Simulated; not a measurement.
# Bands by layer and vacuum level of the (211) face of bcc Cs (8-atom slab)

How far below the vacuum do the levels of the (211) face of bcc Cs (8-atom slab) lie, and where along the normal do they sit? Spin–orbit coupling is left out of the bands unless a step names it.

Program: an electronic-structure code. Level of theory: DFT, PBEsol, plane-wave PAW, default files, scalar-relativistic. Results are calculated unless marked as measured.

### Step 1. Starting point

The cell holds 8 atoms: 8 Cs. Cell: a = 10.061 Å, b = 13.566 Å, c = 30.338 Å, α = 90.0°, β = 90.0°, γ = 160.7°. It derives from Cs. How the cell was made: stoichiometric; both faces alike. Regions: L1, 1 atom (1 Cs); L2, 1 atom (1 Cs); L3, 1 atom (1 Cs); mid, 2 atoms (2 Cs); rest, 3 atoms (3 Cs). Vacuum lies along c.

### Step 2. Relaxing the atoms

The cut or typed positions aren't at rest, and spectra shift with geometry, so the relaxation comes first. 2 atoms are held to stand for the bulk.

File input.yaml:

```yaml
crystal:
  lattice:
    - [10.0609813015, 0.0, 0.0]
    - [-12.8048852929, 4.4807764546, 0.0]
    - [0.0, 0.0, 30.3378966477]
  atoms:
    - { symbol: Cs, position: [0.083333333, 0.083333333, 0.785746518] }
    - { symbol: Cs, position: [0.75, 0.25, 0.704104656] }
    - { symbol: Cs, position: [0.416666667, 0.416666667, 0.622462793] }
    - { symbol: Cs, position: [0.083333333, 0.583333333, 0.540820931] }
    - { symbol: Cs, position: [0.75, 0.75, 0.459179069] }
    - { symbol: Cs, position: [0.416666667, 0.916666667, 0.377537207] }
    - { symbol: Cs, position: [0.083333333, 0.083333333, 0.295895344] }
    - { symbol: Cs, position: [0.75, 0.25, 0.214253482] }
kpoints:
  mp_grid: { grid: [10, 10, 1] }
scf:
  occupations: { method: fermi_dirac, width: 0.05 }
  n_extra_bands: 8
hamiltonian:
  xc: pbesol
  pseudopotentials: { kind: paw }
output:
  forces: true
  write_potential: true
  volumetric_format: []
relax:
  f_tol: 0.03
  max_steps: 45
  constraints: [{ sites: [3, 4] }]
```

Command:

```sh
$ dft run input.yaml --threads 4 --pin off --max-ram 10240MiB --backend cpu --events-out ev --progress --plain --runs-dir out
```

Numbers of over 12 decimals in the logs are rounded to 6 here.

Output:

```text
basis.fft_grid_basis auto: the FFT boxes are laid along the combinations [[1, 1, 0], [-2, -1, 0], [0, 0, 1]] of the cell's own vectors, 5.254, 8.580 and 30.338 Å long. The dense box has 36×60×216 points. Along the cell's own vectors, as sized, it would have 72×96×216, 3.20 times as many. basis.fft_grid_basis: typed keeps the cell's own vectors: state it where this run's energies or levels are differenced outside the  [...]
scf.n_extra_bands = 8 over 36 filled bands (N_el = 72.0): the run solves 44 bands
Engine: dft, aarch64-unknown-linux-gnu
Pseudopotentials: kind: paw
Pseudopotential: Cs, paw, valence charge 9, recommended cutoff 420 eV (normal), Cs.paw
Functional definition: PBEsol
  exchange = pbesol_x
  correlation = pbesol_c
Crystal: 8 atoms, lattice volume = 1367.663 Å³
Basis set: ecut = 420 eV, 26689 PW (Γ), FFT grids on a1+a2, −2a1−a2, a3, exchange–correlation on 72×120×432 points (8 copies of the dense FFT grid, shifted against one another)
Bands: 44, of which v1, the nominal top of the filled ones, is band 36 counted from 1 (35 counted from 0)
Symmetry: 4 space group operations
Space group: P21/m (ITA 11), of the structure as read, at distance tolerance 1.1e-4 Å
k-points: 36 of 100
Non-local potential: Cs, projectors of the file, l = 0: 3, l = 1: 2, l = 2: 2, l = 3: 2
PAW form: soft (Blöchl's): semilocal exchange-correlation on the pseudo side does not see the compensation charge
PAW frozen core: Cs, regenerated for the run's functional, and the local potential with it (the file was generated under x = pbe(κ = 0.804, μ = 0.219515), c = pbe(β = 0.066725))
PAW one-centre angular grid: Cs, 194 points (default); XC on 64 Gauss nodes
Initial density: superposition of atomic densities (neutral atoms: chi_scale 0, normalization atom), corrected by the library's trained network
Initial wavefunctions: pseudopotential atomic-orbital guess
Functional: x = pbesol(κ = 0.804, μ = 0.123457), c = pbesol(β = 0.046)
SCF iter   1: F=—  HF=-44685.985944 eV  |F-HF|=—  |Δ(HF+E_count)|=         —  Δρ=1.29e-3  dr2=1.89e0  ethr=1.77e-3  ⟨swp⟩=16.5  Hψ=9205  notcnv=0
preconditioner: auto → LDOS  [metal: Δε(μ)=0.003 eV  Ē_g=1.185 eV  σ=0.050 eV  W_gap=0.02  n_scr=118 (ndim 8)  ℏωp=2.8 eV  f_vac=0.314  D(μ)=11.11/eV (n_scr^D=30)  β→1.0]
SCF iter   2: F=—  HF=-44685.900479 eV  |F-HF|=—  |Δ(HF+E_count)|=   8.55e-2  Δρ=4.26e-4  dr2=1.26e-1  ethr=1.77e-3  ⟨swp⟩=2.9  Hψ=2034  notcnv=0  defer=2
SCF iter   3: F=—  HF=-44685.894879 eV  |F-HF|=—  |Δ(HF+E_count)|=   5.60e-3  Δρ=2.32e-4  dr2=2.50e-3  ethr=1.75e-4  ⟨swp⟩=5.0  Hψ=2150  notcnv=0  defer=1
SCF iter   4: F=—  HF=-44685.895445 eV  |F-HF|=—  |Δ(HF+E_count)|=   5.67e-4  Δρ=6.10e-5  dr2=4.46e-4  ethr=3.48e-6  ⟨swp⟩=3.2  Hψ=3362  notcnv=0
SCF iter   5: F=—  HF=-44685.895425 eV  |F-HF|=—  |Δ(HF+E_count)|=   2.01e-5  Δρ=3.98e-5  dr2=9.46e-5  ethr=6.19e-7  ⟨swp⟩=2.1  Hψ=2665  notcnv=0
SCF iter   6: F=-44685.895400 eV  HF=-44685.895413 eV  |F-HF|=1.29e-5  |Δ(HF+E_count)|=   1.22e-5  Δρ=1.13e-5  dr2=1.69e-5  ethr=3.12e-8  ⟨swp⟩=18.8  Hψ=17569  notcnv=0
SCF 1 converged in 6 iterations: F = -44685.895400 eV  dr2 = 1.69e-5
  greatest PAW one-centre occupation: 0.931 electrons in one spin orbital (limit 2), on the Cs atom at site 7 (counted from 0), in its partial waves of l = 0
relax step   1: F+E_penalty+E_count = -44685.89540011 eV  Δ(F+E_penalty+E_count) = +0.000e0 eV  max|allowed force component| = 2.759e-2 eV/Å  Δτ_max = 0.0000 Å  (6 SCF iters, dr2 threshold 2.25e-5 eV, accepted)
Initial density: handed on by an earlier stage of this run
Initial wavefunctions: those handed on with the density
iter 1 solved again at ethr=2.34e-8 eV; its pass at ethr=3.10e-3 eV (dr2=1.69e-5 eV) is discarded
SCF iter   1: F=—  HF=-44685.895404 eV  |F-HF|=—  |Δ(HF+E_count)|=         —  Δρ=1.13e-5  dr2=1.69e-5  ethr=2.34e-8  ⟨swp⟩=1.0  Hψ=4032  notcnv=0
preconditioner: auto → LDOS  [metal: Δε(μ)=0.008 eV  Ē_g=1.213 eV  σ=0.050 eV  W_gap=0.04  n_scr=118 (ndim 8)  ℏωp=2.8 eV  f_vac=0.310  D(μ)=11.22/eV (n_scr^D=34)  β→1.0]
SCF iter   2: F=—  HF=-44685.895412 eV  |F-HF|=—  |Δ(HF+E_count)|=   8.25e-6  Δρ=7.39e-6  dr2=2.52e-6  ethr=2.34e-8  ⟨swp⟩=2.1  Hψ=2489  notcnv=0
SCF iter   3: F=—  HF=-44685.895412 eV  |F-HF|=—  |Δ(HF+E_count)|=   4.18e-7  Δρ=3.39e-6  dr2=6.27e-7  ethr=3.50e-9  ⟨swp⟩=2.1  Hψ=2820  notcnv=0
SCF iter   4: F=-44685.895412 eV  HF=-44685.895412 eV  |F-HF|=2.10e-8  |Δ(HF+E_count)|=   5.96e-8  Δρ=9.80e-7  dr2=8.67e-8  ethr=1.39e-10  ⟨swp⟩=13.8  Hψ=15022  notcnv=0
SCF 2 converged in 4 iterations: F = -44685.895412 eV  dr2 = 8.67e-8
relax step   2: F+E_penalty+E_count = -44685.89541196 eV  Δ(F+E_penalty+E_count) = -1.184e-5 eV  max|allowed force component| = 2.772e-2 eV/Å  Δτ_max = 0.0000 Å  (4 SCF iters, accepted)
NSCF: frozen V_eff on 36 k-points
the band table was solved once a step of the walk had ended and its energy, with any forces and stress, was formed, with the checks that follow a solve (10596 applications of the Hamiltonian). They found nothing against the state; the energy, forces and stress were not computed again (output.eigenvalues in the input reference)
WARN: The output density's exchange-correlation potential varies sharply where the density is thin. Do not read a vacuum level from v_tot or v_xc, or from such a field of the output density. On a cell that repeats whose density bears no net charge and no dipole along the vacuum's axis use v_es (v_loc + v_h of the components); under efield.dipole_correction with no amplitude use v_es + v_field, which holds any externa [...]
SCF converged after 4 iterations
Free energy (F): -44685.895412 eV
Harris-Foulkes:  -44685.895412 eV  (|F-HF|=2.10e-8)
Internal energy: -44685.804965 eV  (E = F + TS)
E sigma→0 (E₀):  -44685.850188 eV
Entropy (-TS):   -0.090447 eV (-11.306 meV/atom)
Fermi energy:    0.842756 eV
--- Per-component energies (eV) ---
  E_band       = -840.712957
  E_kinetic    = 1126.622145
  E_local      = -9620.554851  (includes V_loc(G=0)·N_el)
  E_nonlocal   = 250.284366
  E_hartree    = 4285.211465
  E_xc         = -1369.313430
  E_vxc        = -992.714140  (∫ρ·V_xc dr)
  E_paw        = -39868.607520  (= ΣΔE_a)
  E_vpaw       = -174.785435  (= ΣTr[D̂ρ^β])
  E_aug_tail   = -0.000010  (compensation charges beyond the density's cutoff)
  E_ewald      = 509.399590
  E_core_change = 1.153280  (= ΣΔE_core)
  E_smearing   = -0.090447  (= −TS)
  E_closure    = -0.000000  (closes the sum)
  Σ components = -44685.895412   (vs F -44685.895412, Δ=0.00e0)
--- Forces (eV/Å), atoms counted from 1 ---
  atom   1  Cs    -0.01081662     0.01766347    -0.02772343
  atom   2  Cs     0.01288337    -0.02103846     0.00790490
  atom   3  Cs    -0.00163747     0.00267399     0.00029423
  atom   4  Cs     0.00000809    -0.00001321     0.00472974
  atom   5  Cs    -0.00000809     0.00001321    -0.00472974
  atom   6  Cs     0.00163747    -0.00267399    -0.00029423
  atom   7  Cs    -0.01288337     0.02103846    -0.00790490
  atom   8  Cs     0.01081662    -0.01766347     0.02772343
  max |Σ_I F_I| component: 3.47e-18 eV/Å
--- Band table (eV; the first three rows and the last of 36) ---
  k-point 0: bands = [... 32 lower, -0.7890, -0.5329, -0.1253, 0.3815, 0.8999, 0.9607, 1.2496, 1.4213, ... 4 higher]
  k-point 1: bands = [... 32 lower, -0.6858, -0.4337, -0.0329, 0.4628, 0.9426, 0.9597, 1.2040, 1.4067, ... 4 higher]
  k-point 2: bands = [... 32 lower, -0.3897, -0.1495, 0.2318, 0.6947, 0.9065, 1.0766, 1.1877, 1.3622, ... 4 higher]
  k-point 35: bands = [... 32 lower, -0.1360, -0.1360, 0.0822, 0.0822, 0.4113, 0.4113, 0.7336, 0.7336, ... 4 higher]
--- Relaxed structure (2 steps of the walk, 2 accepted, 0 SCFs on fresh bases) ---
  F+E_penalty+E_count = -44685.89541196 eV   max|allowed force component| = 2.772e-2 eV/Å
  atoms:
    - { symbol: Cs, position: [0.083333, 0.083333, 0.785746518] }
    - { symbol: Cs, position: [0.750000, 0.250000, 0.704104656] }
    - { symbol: Cs, position: [0.416667, 0.416667, 0.622462793] }
    - { symbol: Cs, position: [0.083333, 0.583333, 0.540820931] }
    - { symbol: Cs, position: [0.750000, 0.750000, 0.459179069] }
    - { symbol: Cs, position: [0.416667, 0.916667, 0.377537] }
    - { symbol: Cs, position: [0.083333, 0.083333, 0.295895344] }
    - { symbol: Cs, position: [0.750000, 0.250000, 0.214253482] }
```

Wall time 77 s (4 threads of Arm Neoverse V1, shared host); peak memory 3.1 GiB.

Hardly anything moved in the relaxation; the energy changed by under 0.2 meV an atom.

This step gave:

- free energy: -44685.8954 eV
- energy at zero smearing: -44685.8502 eV
- smearing term TS: 0.09045 eV
- Fermi energy: 0.8428 eV
- symmetry operations: 4
- work function, upper face: 1.996 eV
- work function, lower face: 1.996 eV

### Step 3. Layer-resolved bands, DOS and potential

The main run: bands along the zone's path, each state's share in the top and middle regions, the DOS and the planar potential.

File input.yaml:

```yaml
crystal:
  lattice:
    - [10.0609813015, 0.0, 0.0]
    - [-12.8048852928, 4.4807764546, 0.0]
    - [0.0, 0.0, 30.3378966477]
  atoms:
    - { symbol: Cs, position: [0.0833333332, 0.0833333332, 0.785746518] }
    - { symbol: Cs, position: [0.7500000002, 0.2500000002, 0.704104656] }
    - { symbol: Cs, position: [0.4166666667, 0.4166666667, 0.622462793] }
    - { symbol: Cs, position: [0.0833333332, 0.5833333332, 0.540820931] }
    - { symbol: Cs, position: [0.7500000002, 0.7500000002, 0.459179069] }
    - { symbol: Cs, position: [0.4166666667, 0.9166666667, 0.377537207] }
    - { symbol: Cs, position: [0.0833333332, 0.0833333332, 0.295895344] }
    - { symbol: Cs, position: [0.7500000002, 0.2500000002, 0.214253482] }
kpoints:
  mp_grid: { grid: [12, 12, 1] }
scf:
  occupations: { method: fermi_dirac, width: 0.05 }
  n_extra_bands: 46
hamiltonian:
  xc: pbesol
  pseudopotentials: { kind: paw }
output:
  forces: true
  write_potential: true
  volumetric_format: []
  efg: { contact_densities: true }
  dos:
    projected: true
    de: 0.05
    e_range: [-30, 12]
    method: { smearing: { sigma: 0.15, scheme: gaussian } }
  eigenstates:
    kpoints:
      - [0.5, 0.0, 0.0]
      - [0.45833333, 0.0, 0.0]
      - [0.41666667, 0.0, 0.0]
      - [0.375, 0.0, 0.0]
      - [0.33333333, 0.0, 0.0]
      - [0.29166667, 0.0, 0.0]
      # [... 40 more points ...]
      - [0.25, -0.25, 0.0]
      - [0.375, -0.375, 0.0]
    e_range: [-8.0, 4.0]
    unfold:
      supercell_matrix: [[1, 0, 0], [0, 1, 0], [0, 0, 1]]
      layers:
        axis: 3
        edges: [0.082405, 0.336716, 0.377537, 0.622463, 0.663283, 0.917594]
```

Output:

```text
[...]
Cs: output.efg is read without spin–orbit coupling, which moves field gradients at and beside such atoms by some per cent and up to a factor of two; PAW files take it under magnetization.noncollinear and magnetization.spin_orbit
[...]
Crystal: 8 atoms, lattice volume = 1367.663 Å³
Basis set: ecut = 420 eV, 26689 PW (Γ), FFT grids on a1+a2, −2a1−a2, a3, exchange–correlation on 72×120×432 points (8 copies of the dense FFT grid, shifted against one another)
Bands: 82, of which v1, the nominal top of the filled ones, is band 36 counted from 1 (35 counted from 0)
Symmetry: 4 space group operations
[...]
k-points: 49 of 144
[...]
SCF iter   1: F=—  HF=-44685.987145 eV  |F-HF|=—  |Δ(HF+E_count)|=         —  Δρ=1.26e-3  dr2=1.87e0  ethr=1.77e-3  ⟨swp⟩=9.4  Hψ=26715  notcnv=0  defer=651
[...]
SCF iter   8: F=-44685.897248 eV  HF=-44685.897248 eV  |F-HF|=1.19e-8  |Δ(HF+E_count)|=   6.41e-8  Δρ=6.68e-7  dr2=2.48e-8  ethr=1.39e-10  ⟨swp⟩=25.2  Hψ=37317  notcnv=0
SCF 1 converged in 8 iterations: F = -44685.897248 eV  dr2 = 2.48e-8
[...]
NSCF: frozen V_eff on 48 k-points
[...]
SCF converged after 8 iterations
Free energy (F): -44685.897248 eV
[...]
Internal energy: -44685.809170 eV  (E = F + TS)
E sigma→0 (E₀):  -44685.853209 eV
Entropy (-TS):   -0.088078 eV (-11.010 meV/atom)
Fermi energy:    0.840577 eV
[...]
--- Forces (eV/Å), atoms counted from 1 ---
  atom   1  Cs    -0.01086357     0.01774014    -0.02789680
  atom   2  Cs     0.01286447    -0.02100759     0.00793551
  atom   3  Cs    -0.00164576     0.00268751     0.00037674
  atom   4  Cs    -0.00002383     0.00003891     0.00538563
  atom   5  Cs     0.00002383    -0.00003891    -0.00538563
  atom   6  Cs     0.00164576    -0.00268751    -0.00037674
  atom   7  Cs    -0.01286447     0.02100759    -0.00793551
  atom   8  Cs     0.01086357    -0.01774014     0.02789680
  max |Σ_I F_I| component: 1.73e-18 eV/Å
--- PAW observables at the nuclei: V_zz in 10²¹ V/m², potentials from the cell's mean, atoms counted from 1 ---
  atom   1  Cs V_zz =    -1.554102   η = 0.7700   by run symmetry: allowed
            electrostatic potential = -9365.407752 V   contact ρ = 1898015.407032 e/Å³
  atom   2  Cs V_zz =    +0.805719   η = 0.5592   by run symmetry: allowed
            electrostatic potential = -9365.653538 V   contact ρ = 1898012.908486 e/Å³
  atom   3  Cs V_zz =    -0.278455   η = 0.9929   by run symmetry: allowed
            electrostatic potential = -9365.749365 V   contact ρ = 1898012.305415 e/Å³
  atom   4  Cs V_zz =    -0.071312   η = 0.4790   by run symmetry: allowed
            electrostatic potential = -9365.735835 V   contact ρ = 1898013.061433 e/Å³
  atom   5  Cs V_zz =    -0.071312   η = 0.4790   by run symmetry: allowed
            electrostatic potential = -9365.735835 V   contact ρ = 1898013.061433 e/Å³
  atom   6  Cs V_zz =    -0.278455   η = 0.9929   by run symmetry: allowed
            electrostatic potential = -9365.749365 V   contact ρ = 1898012.305415 e/Å³
  atom   7  Cs V_zz =    +0.805719   η = 0.5592   by run symmetry: allowed
            electrostatic potential = -9365.653538 V   contact ρ = 1898012.908486 e/Å³
  atom   8  Cs V_zz =    -1.554102   η = 0.7700   by run symmetry: allowed
            electrostatic potential = -9365.407752 V   contact ρ = 1898015.407032 e/Å³
--- Band table (eV; the first three rows and the last of 49) ---
  k-point 0: bands = [... 32 lower, -0.7893, -0.5326, -0.1256, 0.3814, 0.8999, 0.9603, 1.2497, 1.4215, ... 42 higher]
  k-point 1: bands = [... 32 lower, -0.7174, -0.4635, -0.0612, 0.4381, 0.9416, 0.9477, 1.2160, 1.4120, ... 42 higher]
  k-point 2: bands = [... 32 lower, -0.5081, -0.2626, 0.1260, 0.6026, 0.9175, 1.0506, 1.1661, 1.3775, ... 42 higher]
  k-point 48: bands = [... 32 lower, -0.1364, -0.1364, 0.0825, 0.0825, 0.4112, 0.4112, 0.7335, 0.7335, ... 42 higher]
```

It took 3.9 min on 4 threads; peak memory 5.8 GiB; 16 min of CPU time.

The column dr2 measures how far the density is from self-consistency, as an energy; F and HF (Harris–Foulkes) agree once it is small.

This step gave:

| Property | Result |
| --- | --- |
| free energy | -44685.8972 eV |
| energy at zero smearing | -44685.8532 eV |
| smearing term TS | 0.08808 eV |
| Fermi energy | 0.8406 eV |
| zero of energy | Fermi level |
| share of occupied states in no projected shell | 0.0038 of the occupied states in the window |
| DOS at the Fermi level | 10.57 states/eV/cell |
| work function, upper face | 1.998 eV |
| work function, lower face | 1.998 eV |

A(k,E), total over k along the path and E. Zero: Fermi level.

Ten even steps from '0' (0.0 eV⁻¹) to '9' (21.4 eV⁻¹), each cell a mean:
```
766877898777679777866678779999
666555656655555655565455565555
234444444544432355544444444432
345565444555567655334545654457
665665555555554555565566555554
555322344334652235666653234422
333222222233330122123322222210
211222111111112211111123211122
000111111111002111100001111112
000001111100000110000000011111
000000000000000000000000000000
000000000000000000000000000000
000000000000000000000000000000
000000000000000000000000000000
000000000000000000000000000000
000000000000000000000000000000
000000000000000000000000000000
000000000000000000000000000000
000000000000000000000000000000
000000000000000000000000000000
000000000000000000000000000000
000000000000000000000000000000
```
Columns: k along the path (Å⁻¹) from 0 to 3.64 (not evenly spaced); rows upwards: E (eV) from -7.7 to 3.60.

A(k,E), top over k along the path and E. Zero: Fermi level.

Values in eV⁻¹, 12 rows by 16 columns, each cell a mean:
```
3.82 3.69 3.52 4.36 4.34 3.76 3.50 3.94 3.72 3.85 3.69 3.28 3.62 3.79 4.64 4.41
2.42 2.87 3.05 2.35 2.45 3.14 2.86 2.35 2.87 3.09 2.67 2.98 2.90 2.90 2.18 2.11
3.53 3.51 3.15 3.17 3.20 3.24 3.65 3.20 3.03 3.48 3.54 3.55 3.56 3.13 3.22 3.01
2.08 1.71 1.35 1.41 1.41 1.51 1.99 1.55 1.34 1.40 1.95 2.16 1.60 1.43 1.42 1.20
0.33 0.68 1.11 0.72 0.67 0.80 0.37 1.07 1.07 0.78 0.44 0.25 0.78 0.83 0.65 1.31
0.04 0.05 0.13 0.48 0.49 0.17 0.04 0.11 0.24 0.12 0.04 0.04 0.06 0.31 0.52 0.30
0.02 0.02 0.03 0.03 0.03 0.03 0.02 0.03 0.03 0.02 0.02 0.02 0.02 0.03 0.03 0.03
0.01 0.01 0.01 0.02 0.02 0.01 0.01 0.01 0.01 0.01 0.01 0.01 0.01 0.01 0.02 0.02
0.01 0.01 0.01 0.01 0.01 0.01 0.01 0.01 0.01 0.01 0.01 0.01 0.01 0.01 0.01 0.01
0.01 0.01 0.01 0.01 0.01 0.01 0.01 0.01 0.01 0.01 0.01 0.01 0.01 0.01 0.01 0.01
0.01 0.01 0.01 0.01 0.01 0.01 0.01 0.01 0.01 0.01 0.01 0.01 0.01 0.01 0.01 0.01
0.00 0.00 0.00 0.00 0.00 0.00 0.00 0.00 0.00 0.00 0.00 0.00 0.00 0.00 0.00 0.00
```
Columns: k along the path (Å⁻¹) from 0 to 3.64 (not evenly spaced); rows upwards: E (eV) from -7.7 to 3.60.

(Continued in part 2 of 2.)

[Logs are printed without paths, hosts, clocks, repeated set-up lines and the standing remarks that a program may print on its own settings, such as how far it seeks lower states.]

[Hosts, paths, dates, database ids (printed as entryN), source tags and the programs' standing remarks are cut or masked in the printed files.]

[Maps of the electrostatic potential energy from the program leave out the sawtooth potential of an applied field or a dipole correction, so their vacuum need not be flat; work functions include it.]
